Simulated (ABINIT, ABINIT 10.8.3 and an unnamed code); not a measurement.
**SnS2 (Berndtite-2T): one GW calculation in two programs**

Aim: repeat a many-body step on SnS2 (Berndtite-2T) in a second program.

Calculated with ABINIT 10.8.3 and the unnamed code; PBE and many-body steps on it, plane waves.

Report form: the programs' logs are mostly left out.

The database entry behind the starting cell differs from later determinations by our own check (c about 0.5 % short), so it need not match the best structure at ambient conditions.

## Step 1: The structure

Symmetry: P-3m1, No. 164, trigonal system. The conventional cell has a = 3.639 Å, b = 3.639 Å, c = 5.868 Å, α = 90.00°, β = 90.00°, γ = 120.00°. Sn has 6 S at 2.56 Å nearest. S has 3 Sn at 2.56 Å nearest. Farther neighbours and most contacts between anions are not listed.

The cell and positions come from the Crystallography Open Database and are kept as given unless a step says otherwise.

## Step 2: Empty states on the mesh, 3×3×4 mesh, 457 bands

This step: ABINIT 10.8.3; DFT, PBE, plane waves, norm-conserving pseudopotentials.

The sums over transitions need many empty states on a uniform mesh; this step solves for them.

run.abi reads:

```
acell 3*1.0 Angstrom
rprim 
  3.639000000016 -0.000000000004 0.000000000000
  -1.819500000005 3.151466444388 0.000000000000
  0.000000000000 0.000000000000 5.868000000000
ntypat 2
znucl 50 16
natom 3
typat 1 2 2
xred 
  0.000000000000 0.000000000000 0.000000000000
  0.333333333333 0.666666666667 0.250000000000
  0.666666666667 0.333333333333 0.750000000000
pp_dirpath "pseudos"
pseudos "Sn.upf, S.upf"
ecut 38
ngkpt 3 3 4
nshiftk 1
shiftk 0 0 0
kptopt 1
chksymbreak 0
irdden 1
istwfk *1
nband 457
prtvol 0
optdriver 6
gwr_task "HDIAGO"
paral_kgb 0
occopt 1
indata_prefix "in"
outdata_prefix "out"
tmpdata_prefix "tmp"
```

Command:

```sh
> OMP_NUM_THREADS=1 mpirun -n 8 abinit run.abi > log
```

This step gave:

```
gap                                                           : 1.733 eV
k of the valence top                                          : 0, 0, 0
k of the conduction bottom                                    : -0.3333, 0, 0.25
least direct gap                                              : 1.967 eV
k points computed                                             : 10
lowest point of the top converged band, above the valence top : 188.3102 eV
```

On this mesh the gap is 1.733 eV.

The density comes from a self-consistent run that is not shown.

## Step 3: Screening, 3×3×4 mesh, 193 bands, screening to 176.9 eV

The RPA dielectric matrix is built and inverted for each q.

This step: RPA screening on PBE, plane waves, norm-conserving pseudopotentials.

run.abi, as its differences from that of step 2:

```diff
@@ -21,10 +21,11 @@
 chksymbreak 0
-irdden 1
 istwfk *1
-nband 457
-prtvol 0
-optdriver 6
-gwr_task "HDIAGO"
-paral_kgb 0
 occopt 1
+irdwfk 1
+optdriver 3
+nband 193
+ecuteps 6.5
+inclvkb 2
+awtr 1
+symchi 1
 indata_prefix "in"
```

This step gave:

* ε∞ with local fields, on this mesh, along the program's q direction: 10.85
* the same without local fields: 12.63
* plasma frequency: 26.39 eV
* plane waves in the screening matrix: 373

Local fields lower ε∞ by 14 %. On a Γ-centred mesh this coarse the value itself is usually too large, while a short band sum pulls it down.

## Step 4: ABINIT, norm-conserving, Godby-Needs plasmon pole

The self-energy is evaluated for the states that the input lists, and the levels follow from it, in one-shot runs by the linearised quasiparticle equation.

This step: G0W0 on PBE, plane waves, norm-conserving pseudopotentials.

run.abi, as its differences from that of step 3:

```diff
@@ -24,8 +24,17 @@
 irdwfk 1
-optdriver 3
+optdriver 4
 nband 193
+gwcalctyp 0
+ecutsigx 38
+symsigma 1
+nkptgw 2
+kptgw 
+  0.0000000000 0.0000000000 0.0000000000
+  -0.3333333333 0.0000000000 0.2500000000
+bdgw 
+  15 19
+  16 19
 ecuteps 6.5
-inclvkb 2
-awtr 1
-symchi 1
+irdscr 1
+ppmodel 1
 indata_prefix "in"
```

Numbers from this step:

```
G0W0 gap on the points computed              : 2.75 eV
starting gap on the mesh                     : 1.733 eV
k of the valence top                         : 0, 0, 0
k of the conduction bottom                   : -0.3333, 0, 0.25
Z at the valence top                         : 0.78
Z at the conduction bottom                   : 0.803
least direct G0W0 gap on the computed points : 2.989 eV
```

The gap on the mesh goes from 1.73 eV to 2.75 eV, a correction of +1.02 eV.

## Step 5: unnamed code, norm-conserving, Godby-Needs plasmon pole

This step: unnamed code; G0W0 on PBE, plane waves, norm-conserving pseudopotentials.

G0W0 replaces the xc potential by the self-energy, built once from these orbitals. Only a window of levels is corrected, while the sums run over the empty bands that the input names.

input.yaml reads:

```yaml
crystal:
  lattice:
    - [3.639, 0.0, 0.0]
    - [-1.8195, 3.1514664444, 0.0]
    - [0.0, 0.0, 5.868]
  atoms:
    - { symbol: Sn, position: [0.0, 0.0, 0.0] }
    - { symbol: S, position: [0.3333333333, 0.6666666667, 0.25] }
    - { symbol: S, position: [0.6666666667, 0.3333333333, 0.75] }
kpoints:
  mp_grid: { grid: [3, 3, 4] }
hamiltonian:
  xc: pbe
  pseudopotentials: { kind: nc, accuracy: stringent }
scf:
  occupations: { method: fixed }
gw:
  n_empty_bands: 176
  ecut_chi: 176.87
  qp_bands: [v2, c2]
  qp_kpoints: [[0.0, 0.0, 0.0], [-0.3333333333333, 0.0, 0.25]]
  screening: { model: godby_needs }
  pair_densities: pseudo
  plasmon_pole_fit_frequency: 26.3939
basis:
  ecutwfc: 1034.03
```

Command:

```sh
> dft run input.yaml --threads 8 --pin off --max-ram 14745MiB --backend cpu --events-out ev --progress --plain --runs-dir out
```

Run time: 33 s. Hardware: 8 threads; peak memory 1.4 GiB; 3.4 min of CPU time.

This step gave:

| Quantity | Value |
| --- | --- |
| G0W0 gap on the points computed | 2.629 eV |
| starting gap on the mesh | 1.711 eV |
| Z at the valence top | 0.7698 |
| Z at the conduction bottom | 0.7935 |
| k of the valence top | 0, 0, 0 |
| k of the conduction bottom | 0, 0.3333, 0.25 |
| gap by the linearised equation | 2.631 eV |

Against G0W0 in ABINIT (3×3×4 mesh, 193 bands, screening to 176.9 eV, Godby-Needs plasmon pole), the gap moves by −0.121 eV.

## Step 6: unnamed code, PAW, contour deformation

This step: G0W0 on PBE, plane waves, PAW; PAW set soft_1.

input.yaml, the sections that differ from step 5:

```yaml
hamiltonian:
  xc: pbe
  pseudopotentials: { kind: paw, paw: { folder: soft_1 } }
gw:
  n_empty_bands: 176
  ecut_chi: 176.87
  qp_bands: [v2, c2]
  qp_kpoints: [[0.0, 0.0, 0.0], [-0.3333333333333, 0.0, 0.25]]
  screening: { model: contour_deformation }
# crystal, kpoints, scf: as in step 5
# basis: removed
```

The job ended after 22 s (8 threads; peak memory 0.75 GiB).

This step gave:

```
G0W0 gap on the points computed : 2.529 eV
starting gap on the mesh        : 1.716 eV
Z at the valence top            : 0.7452
Z at the conduction bottom      : 0.7738
k of the valence top            : 0, 0, 0
k of the conduction bottom      : 0, 0.3333, 0.25
gap by the linearised equation  : 2.534 eV
```

Against G0W0 in ABINIT (3×3×4 mesh, 193 bands, screening to 176.9 eV, Godby-Needs plasmon pole), the gap moves by −0.221 eV.

## Step 7: unnamed code, norm-conserving, contour deformation

This step: G0W0 on PBE, plane waves, norm-conserving pseudopotentials.

input.yaml, as its differences from that of step 6:

```diff
@@ -13,3 +13,3 @@
   xc: pbe
-  pseudopotentials: { kind: paw, paw: { folder: soft_1 } }
+  pseudopotentials: { kind: nc, accuracy: stringent }
 scf:
@@ -22 +22,4 @@
   screening: { model: contour_deformation }
+  pair_densities: pseudo
+basis:
+  ecutwfc: 1034.03
```

Wall time 39 s (8 threads); peak memory 1.4 GiB; 3.9 min of CPU time.

This step gave:

```yaml
g0w0_gap_on_the_points_computed: 2.606 eV
starting_gap_on_the_mesh: 1.711 eV
k_of_the_valence_top: 0, 0, 0
k_of_the_conduction_bottom: 0, 0.3333, 0.25
gap_by_the_linearised_equation: 2.613 eV
```

Against G0W0 in the unnamed code (3×3×4 mesh, 189 bands, screening to 176.87 eV, contour deformation), the gap moves by +0.076 eV.

## Step 8: Side by side

Times are wall times on the hardware named with each run. The host was busy with other work, so they are no guide to cost.

```csv
run,mesh,bands,screening cutoff (eV),DFT gap (eV),gap on the mesh (eV),direct (eV),ε∞ used,time
"ABINIT, norm-conserving, Godby-Needs plasmon pole",3×3×4,193,176.9,1.733,2.750,2.989,10.85,-
"unnamed code, norm-conserving, Godby-Needs plasmon pole",3×3×4,193,176.87,1.711,2.629,-,10.59,33 s
"unnamed code, PAW, contour deformation",3×3×4,189,176.87,1.716,2.529,-,10.61,22 s
"unnamed code, norm-conserving, contour deformation",3×3×4,193,176.87,1.711,2.606,-,10.59,39 s
```

## Step 9: Summary of results

- ABINIT, norm-conserving, Godby-Needs plasmon pole: 2.750 eV
- unnamed code, norm-conserving, Godby-Needs plasmon pole: 2.629 eV
- unnamed code, PAW, contour deformation: 2.529 eV
- unnamed code, norm-conserving, contour deformation: 2.606 eV
- known limits: not at the basis limit; no spin-orbit coupling; coarse k mesh

**Reading.** The unnamed code, norm-conserving, Godby-Needs plasmon pole lies −0.121 eV from ABINIT, norm-conserving, Godby-Needs plasmon pole; the starts differ by −0.021 eV and the shifts by −0.100 eV. The unnamed code, PAW, contour deformation lies −0.221 eV from ABINIT, norm-conserving, Godby-Needs plasmon pole; the starts differ by −0.017 eV and the shifts by −0.204 eV. The unnamed code solves the quasiparticle equation for its root while ABINIT linearises it; linearised, the unnamed code gives 2.534 eV, −0.216 eV from ABINIT. The unnamed code, norm-conserving, contour deformation lies −0.144 eV from ABINIT, norm-conserving, Godby-Needs plasmon pole; the starts differ by −0.021 eV and the shifts by −0.123 eV. The unnamed code solves the quasiparticle equation for its root while ABINIT linearises it; linearised, the unnamed code gives 2.613 eV, −0.137 eV from ABINIT. Rows with PAW differ in potentials and in the treatment of core-valence exchange; only pairs with norm-conserving files and the same frequency model test the programs themselves. The unnamed code builds its density on the GW mesh itself and its time holds the whole chain; ABINIT read a density from a denser mesh. Bands and cutoff are finite, so the gap is not at the basis limit. The miss can reach some tenths of an eV and take either sign; the mesh is an error of its own. In the G0W0 runs levels were corrected at 2 k points alone, so a gap called «on the mesh» is the least over those, and an edge elsewhere would be missed. A denser mesh or path gives a starting gap of 1.42 eV: the GW mesh misses a band edge, so its gaps are not the fundamental one. The 3×3×4 mesh is coarse for this cell (its supercell is 11 Å along the shortest edge). The RPA ε∞ on it, from the PBE start, is 6.60 and 12.58; such meshes misread the long-range screening, most where the gap is narrow. The many-body steps are scalar-relativistic: spin-orbit coupling is not in them.

[Paths, hosts, dates, memory and timing lines, banners, echoed tables and standing remarks are left out of the program output.]

[Logs are printed without paths, hosts, clocks, repeated set-up lines and the standing remarks that a program may print on its own settings, such as how far it seeks lower states.]

[Runs of the session that timed out or met a known fault of the program may be left out.]

[Hosts, paths, dates, database ids (printed as entryN), source tags and the programs' standing remarks are cut or masked in the printed files.]

[G0W0 gaps are taken among the corrected bands and points alone; a level outside them can change the order at an edge.]

[Where the unnamed code stands beside ABINIT at settings called matched, ABINIT's density can come from a denser mesh and the files from another edition; pairs whose starting gaps differed by over 0.03 eV were left out, so agreement reads better than it is.]
